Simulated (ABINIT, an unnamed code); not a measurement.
# TlCl (Fm-3m): G0W0 with ABINIT, start to end, part 3 of 3

How does a plane-wave GW calculation on TlCl (Fm-3m) run from the first input to the gap?

ABINIT 10.8.3; LDA and many-body steps on it, plane waves. Known limits of the many-body steps: not at the basis limit; exchange with frozen shells missing; no spin-orbit coupling.

So far. Step 4 (Empty states on the mesh, 4×4×4 mesh, 217 bands): On this mesh the gap is 2.175 eV. Step 5 (Screening, 4×4×4 mesh, 209 bands, screening to 217.7 eV): Local fields lower ε∞ by 19 %.

## 6. Self-energy, 4×4×4 mesh, 209 bands, screening to 217.7 eV

The self-energy is evaluated for the states that the input lists, and the levels follow from it, in one-shot runs by the linearised quasiparticle equation.

This step: G0W0 on LDA, plane waves, norm-conserving pseudopotentials.

run.abi reads:

```
acell 3*1.0 Angstrom
rprim 
  0.000000000000 3.219550764400 3.219550764400
  3.219550764400 0.000000000000 3.219550764400
  3.219550764400 3.219550764400 0.000000000000
ntypat 2
znucl 81 17
natom 2
typat 1 2
xred 
  0.000000000000 0.000000000000 0.000000000000
  0.500000000000 0.500000000000 0.500000000000
pp_dirpath "pseudos"
pseudos "Tl.upf, Cl.upf"
ecut 27
ngkpt 4 4 4
nshiftk 1
shiftk 0 0 0
kptopt 1
chksymbreak 0
istwfk *1
occopt 1
irdwfk 1
optdriver 4
nband 209
gwcalctyp 0
ecutsigx 27
symsigma 1
nkptgw 2
kptgw 
  0.5000000000 0.0000000000 0.0000000000
  0.0000000000 0.0000000000 0.0000000000
bdgw 
  8 13
  8 13
ecuteps 8
irdscr 1
ppmodel 1
indata_prefix "in"
outdata_prefix "out"
tmpdata_prefix "tmp"
```

Launch:

```bash
$ OMP_NUM_THREADS=1 mpirun -n 4 abinit run.abi > log
```

Numbers of over 12 decimals in the logs are rounded to 6 here.

The program printed:

```text
.Version 10.8.3 of ABINIT. v10.8.2 released Aug 2026.

 Symmetries : space group Fm -3 m (#225); Bravais cF (face-center cubic)
[... echo of the input left out ...]
== DATASET  1 ==================================================================
-   mpi_nproc: 4, omp_nthreads: 1 (-1 if OMP is not activated)

--- !DatasetInfo
iteration_state: {dtset: 1, }
dimensions: {natom: 2, nkpt: 8, mband: 209, nsppol: 1, nspinor: 1, nspden: 1, mpw: 3042, }
cutoff_energies: {ecut:  27.0, pawecutdg:  -1.0, }
electrons: {nelect:   2.00000000E+01, charge:   0.00000000E+00, occopt:   1.00000000E+00, tsmear:   1.00000000E-02, }

 SIGMA: Calculation of the GW corrections

 Based on a program developped by R.W. Godby, V. Olevano, G. Onida, and L. Reining.
 Incorporated in ABINIT by V. Olevano, G.-M. Rignanese, and M. Torrent.
.Using double precision arithmetic ; gwpc =  8

[... cell and pseudopotentials left out ...]
--------------------------------------------------------------------------------

 ==== K-mesh for the wavefunctions ====
 Number of points in the irreducible wedge :     8
[... list of points left out ...]
 Together with 48 symmetry operations and time-reversal symmetry
 yields    64 points in the full Brillouin Zone.

 ==== Q-mesh for screening function ====
 Number of points in the irreducible wedge :     8
[... list of points left out ...]
 Together with 48 symmetry operations and time-reversal symmetry
 yields    64 points in the full Brillouin Zone.

 vcoul_init : cutoff-mode = AUXILIARY_FUNCTION
 q-points for optical limit:   1
     1)      0.000010    0.000020    0.000030
 setmesh: FFT mesh size selected  =    45x   45x   45
          total number of points  =        91125

 Number of electrons calculated from density =   20.0000; Expected =   20.0000
 average of density, n =  0.044404
 r_s =    1.7519
 omega_plasma =   20.3266 [eV]

 === KS Band Gaps ===
  >>>> For spin  1
   Minimum direct gap =   2.1755 [eV], located at k-point      :   0.5000  0.0000  0.0000
   Fundamental gap    =   2.1755 [eV], Top of valence bands at :   0.5000  0.0000  0.0000
                                       Bottom of conduction at :   0.5000  0.0000  0.0000
 SIGMA fundamental parameters:
 PLASMON POLE MODEL  1
 number of plane-waves for SigmaX                 2975
 number of plane-waves for SigmaC and W            531
 number of plane-waves for wavefunctions          2975
 number of bands                                   209
 number of independent spin polarizations            1
 number of spinorial components                      1
 number of k-points in IBZ                           8
 number of q-points in IBZ                           8
 number of symmetry operations                      48
 number of k-points in BZ                           64
 number of q-points in BZ                           64
 number of frequencies for dSigma/dE                 9
 frequency step for dSigma/dE [eV]                0.25
 number of omega for Sigma on real axis              0
 max omega for Sigma on real axis  [eV]           0.00
 zcut for avoiding poles [eV]                     0.10

 EPSILON^-1 parameters (SCR file):
 dimension of the eps^-1 matrix on file            531
 dimension of the eps^-1 matrix used               531
 number of plane-waves for wavefunctions          2975
 number of bands                                   209
 number of q-points in IBZ                           8
 number of frequencies                               2
 number of real frequencies                          1
 number of imag frequencies                          1

 matrix elements of self-energy operator (all in [eV])

 Perturbative Calculation

--- !SelfEnergy_ee
iteration_state: {dtset: 1, }
kpoint     : [   0.500,    0.000,    0.000, ]
spin       : 1
KS_gap     :    2.175
QP_gap     :    3.942
Delta_QP_KS:    1.767
data: !SigmaeeData |
     Band     E0 <VxcDFT>   SigX SigC(E0)      Z dSigC/dE  Sig(E)    E-E0       E
        8  -0.881 -13.991 -18.257   2.606   0.767  -0.304 -15.265  -1.274  -2.155
        9  -0.881 -13.991 -18.257   2.606   0.767  -0.304 -15.265  -1.274  -2.155
       10   0.742 -14.388 -17.213   1.180   0.787  -0.270 -15.682  -1.295  -0.553
       11   2.917  -8.435  -5.073  -2.793   0.830  -0.205  -7.963   0.472   3.389
       12   5.337  -9.489  -5.756  -2.960   0.824  -0.214  -8.853   0.636   5.973
       13   5.337  -9.489  -5.756  -2.960   0.824  -0.214  -8.853   0.636   5.973

--- !SelfEnergy_ee
iteration_state: {dtset: 1, }
kpoint     : [   0.000,    0.000,    0.000, ]
spin       : 1
KS_gap     :    8.549
QP_gap     :   10.560
Delta_QP_KS:    2.011
data: !SigmaeeData |
     Band     E0 <VxcDFT>   SigX SigC(E0)      Z dSigC/dE  Sig(E)    E-E0       E
        8  -1.052 -13.665 -18.120   2.687   0.765  -0.306 -15.018  -1.353  -2.405
        9  -1.052 -13.665 -18.120   2.687   0.765  -0.306 -15.018  -1.353  -2.405
       10  -1.052 -13.665 -18.120   2.687   0.765  -0.306 -15.018  -1.353  -2.405
       11   7.496 -10.428  -6.253  -3.359   0.806  -0.240  -9.770   0.658   8.154
       12   7.496 -10.428  -6.253  -3.359   0.806  -0.240  -9.770   0.658   8.154
       13   7.496 -10.428  -6.253  -3.359   0.806  -0.240  -9.770   0.658   8.154

== END DATASET(S) ==============================================================
================================================================================

 -outvars: echo values of variables after computation  --------
           etotal      0.0000000000E+00
            nband         209
             nkpt           8
          spgroup         225
 [... the other variables as echoed above ...]

 Calculation completed.
```

This step gave:

```yaml
g0w0_gap_on_the_points_computed: 3.942 eV
starting_gap_on_the_mesh: 2.175 eV
k_of_the_valence_top: 0.5, 0, 0
k_of_the_conduction_bottom: 0.5, 0, 0
z_at_the_valence_top: 0.787
z_at_the_conduction_bottom: 0.83
least_direct_g0w0_gap_on_the_computed_points: 3.942 eV
```

The gap on the mesh goes from 2.18 eV to 3.94 eV, a correction of +1.77 eV.

Limits: finite bands, cutoff and mesh; exchange with frozen shells missing; no spin-orbit coupling. v1 is the top filled band, c1 the lowest empty one. Levels before and after the correction, in eV, zero at the valence-band top of each column:

```csv
,conduction bottom,valence top
Kohn-Sham,2.18,0.00
G0W0,3.94,0.00
```

```csv
,level,energy (eV)
Kohn-Sham,(0.5 0 0) v3-v2,-1.622
Kohn-Sham,(0.5 0 0) v1,0.000
Kohn-Sham,(0.5 0 0) c1,2.175
Kohn-Sham,(0.5 0 0) c2-c3,4.595
G0W0,(0.5 0 0) v3-v2,-1.602
G0W0,(0.5 0 0) v1,0.000
G0W0,(0.5 0 0) c1,3.942
G0W0,(0.5 0 0) c2-c3,6.526
```

## 8. Results

| Property | Result |
| --- | --- |
| LDA gap | 2.18 eV, direct |
| G0W0 gap on the mesh | 3.94 eV |
| GW settings | 4×4×4 mesh, 209 bands, screening to 217.7 eV, Godby-Needs plasmon pole |
| known limits | not at the basis limit; exchange with frozen shells missing; no spin-orbit coupling |

**Reading.** G0W0 moves the gap on the mesh from 2.18 eV to 3.94 eV (+1.77 eV), with Z of 0.79 and 0.83 at the edges. Local fields lower the RPA ε∞ on this mesh from 5.56 to 4.52. Only 2 of the mesh's irreducible points were corrected, so a valley elsewhere could overtake. The dearest step here is «screening». Bands and cutoff are finite, so the gap is not at the basis limit. The miss can reach some tenths of an eV and take either sign; the mesh is an error of its own. In the G0W0 run levels were corrected at 2 k points alone, so a gap called «on the mesh» is the least over those, and an edge elsewhere would be missed. Where an edge is built on 6p states of lead, bismuth or thallium, scalar-relativistic gaps usually stand too wide, by a few tenths to over one eV. The norm-conserving file of at least one element keeps a d shell over frozen s and p shells of the same row. Exchange with those shells is missing from the self-energy, an error of 0.3 to 0.9 eV in cases checked, whose sign depends on which edge lies on those atoms. The many-body steps are scalar-relativistic: spin-orbit coupling is not in them.

[Paths, hosts, dates, memory and timing lines, banners, echoed tables and standing remarks are left out of the program output.]

[Logs are printed without paths, hosts, clocks, repeated set-up lines and the standing remarks that a program may print on its own settings, such as how far it seeks lower states.]

[Runs of the session that timed out or met a known fault of the program may be left out.]

[Hosts, paths, dates, database ids (printed as entryN), source tags and the programs' standing remarks are cut or masked in the printed files.]

[G0W0 gaps are taken among the corrected bands and points alone; a level outside them can change the order at an edge.]

[Where the unnamed code stands beside ABINIT at settings called matched, ABINIT's density can come from a denser mesh and the files from another edition; pairs whose starting gaps differed by over 0.03 eV were left out, so agreement reads better than it is.]
